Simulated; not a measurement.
## BAs (F-43m): heat capacity C_V against temperature, fitted and tested on a withheld row

System: BAs (F-43m), 1 B and 1 As in the cell. Cell as run: a = 3.346, b = 3.346, c = 3.346 Å, angles 60.0, 60.0, 60.0°, 2 atoms. From the study “BAs (F-43m): phonons and vibrational spectra”.

Method: DFT LDA, scalar-relativistic, plane waves, PAW; PAW set soft_1. Settings shared by all rows: cutoff 420 eV, 12×12×12 k-mesh, 4×4×4 q-mesh, fixed occupations, PAW set soft 1. The program's warnings: phonon interpolation lacks quadrupole term. Without the field, the optical modes at Γ form one degenerate level at 700 cm⁻¹. With the macroscopic field of the longitudinal modes the top of the zone-centre spectrum lies at 704 cm⁻¹, against 700 cm⁻¹ without it. These are harmonic frequencies at zero temperature: anharmonic shifts, linewidths and thermal expansion are left out.

Harmonic thermodynamic functions per atom, from the density of states. Interpolated from a 4×4×4 q mesh.

Computed values, one withheld:

```tsv
temperature (K)	heat capacity C_V (J/mol-atom/K)
0	0.00
50	1.71
100	6.38
200	12.61
300	16.97
400	19.65
500	21.25
600	22.25
700	22.91
800	23.35
900	?
1000	23.90
```

**Question.** What heat capacity C_V should the row at temperature = 900 K hold? Fit a suitable law to the other rows.

**Law.** At high temperature the harmonic heat capacity approaches 3R as C_V = 3R (1 − Θ²/20T²), a straight line in 1/T², with Θ the second-moment Debye temperature. Only rows above 0.85 × 3R are used. In symbols, C_V = c0 + c1 (10⁴/T²), with heat capacity C_V in J/mol-atom/K.

**Fit.** Least squares on 5 rows: the means are 0.0227622 for 10⁴/T² and 22.732 for the value; the sums about the means are Sxx = 5.4166e-4 and Sxy = -0.0477001. So c1 = Sxy/Sxx = -88.0636 and c0 = 22.732 − c1 × 0.0227622 = 24.7365.

```tsv
temperature (K)	10⁴/T²	computed	fit	computed − fit
500	0.04	21.25	21.214	0.036
600	0.027778	22.25	22.290	-0.040
700	0.020408	22.91	22.939	-0.029
800	0.015625	23.35	23.361	-0.011
1000	0.01	23.90	23.856	0.044
```

The intercept, 24.74, stands against 3R = 24.94 J/(mol K). From the slope, Θ = √(−20 × 10⁴ c1 / c0) = 844 K. The 1/T⁴ term that the line leaves out flattens the slope, so this Θ is somewhat low.

**Prediction.** At temperature = 900 K, 10⁴/T² = 0.012346, so the law predicts 23.649 J/mol-atom/K. The computed value is 23.67 J/mol-atom/K, 0.021 above the prediction (0.1 % of it). The row lies between fitted rows, so this is an interpolation. The miss is smaller than the rms residual of the fit, 0.034.

Run time: 1.7 min on 4 threads of Arm Neoverse V2, shared host (DFPT phonons, LDA, BAs, 2 atoms, k-mesh 12×12×12, cutoff 420 eV, q-mesh 4×4×4).

[Logs are printed without paths, hosts, clocks, repeated set-up lines and the standing remarks that a program may print on its own settings, such as how far it seeks lower states.]

[Hosts, paths, dates, database ids (printed as entryN), source tags and the programs' standing remarks are cut or masked in the printed files.]
